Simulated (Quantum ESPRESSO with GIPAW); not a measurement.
# Which form of BP? 31P NMR of its polymorphs

All values are calculated: GIPAW with PBEsol, plane-wave PAW files from pslibrary 1.0.0 recipes, without spin-orbit coupling and without the macroscopic shape term, which differs by a few ppm between crystals (Quantum ESPRESSO with GIPAW, a patched development version). 

Some cells are computed entries of the Materials Project and may be hypothetical forms.

2 structures of BP from crystal databases, some of which may be hypothetical or stable only far from ambient conditions:

```
form  space group  atoms in the primitive cell     its edges (Å)  geometry        P sites
   A       P6_3mc                            4  3.19, 3.19, 5.29  as given  PB4 (2 atoms)
   B        F-43m                            2  3.21, 3.21, 3.21  as given   PB4 (1 atom)
```

One of them gives these 31P lines:

```
σ_iso (ppm)  relative area  span (ppm)
      431.9              1         0.0
```

Q: Which of the structures gives this set of lines?

Form B (F-43m). The calculated lines of all forms:

```
form  σ_iso (ppm)  relative area  span (ppm)
   A        451.5              1        37.2
   B        431.9              1         0.0
```

What tells it apart: from A, the span (0 against 37 ppm).

Wall times in the study that this comes from, which may hold more runs than are used here (PBEsol, BP, cutoff 55 Ry), on shared hosts:

| program | run | atoms | k-mesh | hardware | wall time |
| --- | --- | --- | --- | --- | --- |
| Quantum ESPRESSO's pw.x | SCF | 2 | 13×13×13 | 4 MPI ranks of Arm Neoverse V1 | 7.2 s |
| Quantum ESPRESSO's gipaw.x | NMR shieldings | 2 | 13×13×13 | 4 MPI ranks of Arm Neoverse V1 | 50 s |
| Quantum ESPRESSO's pw.x | SCF | 4 | 12×12×7 | 4 MPI ranks of Arm Neoverse N1 | 44 s |
| Quantum ESPRESSO's gipaw.x | NMR shieldings | 4 | 12×12×7 | 4 MPI ranks of Arm Neoverse N1 | 8.3 min |

Each time is that of one step. Some steps read the files of earlier runs, which need not all be listed here.

[Logs are printed without paths, hosts, clocks, repeated set-up lines and the standing remarks that a program may print on its own settings, such as how far it seeks lower states.]

[Hosts, paths, dates, database ids (printed as entryN), source tags and the programs' standing remarks are cut or masked in the printed files.]

[This study's Quantum ESPRESSO runs used a patched development version (8.0dev).]
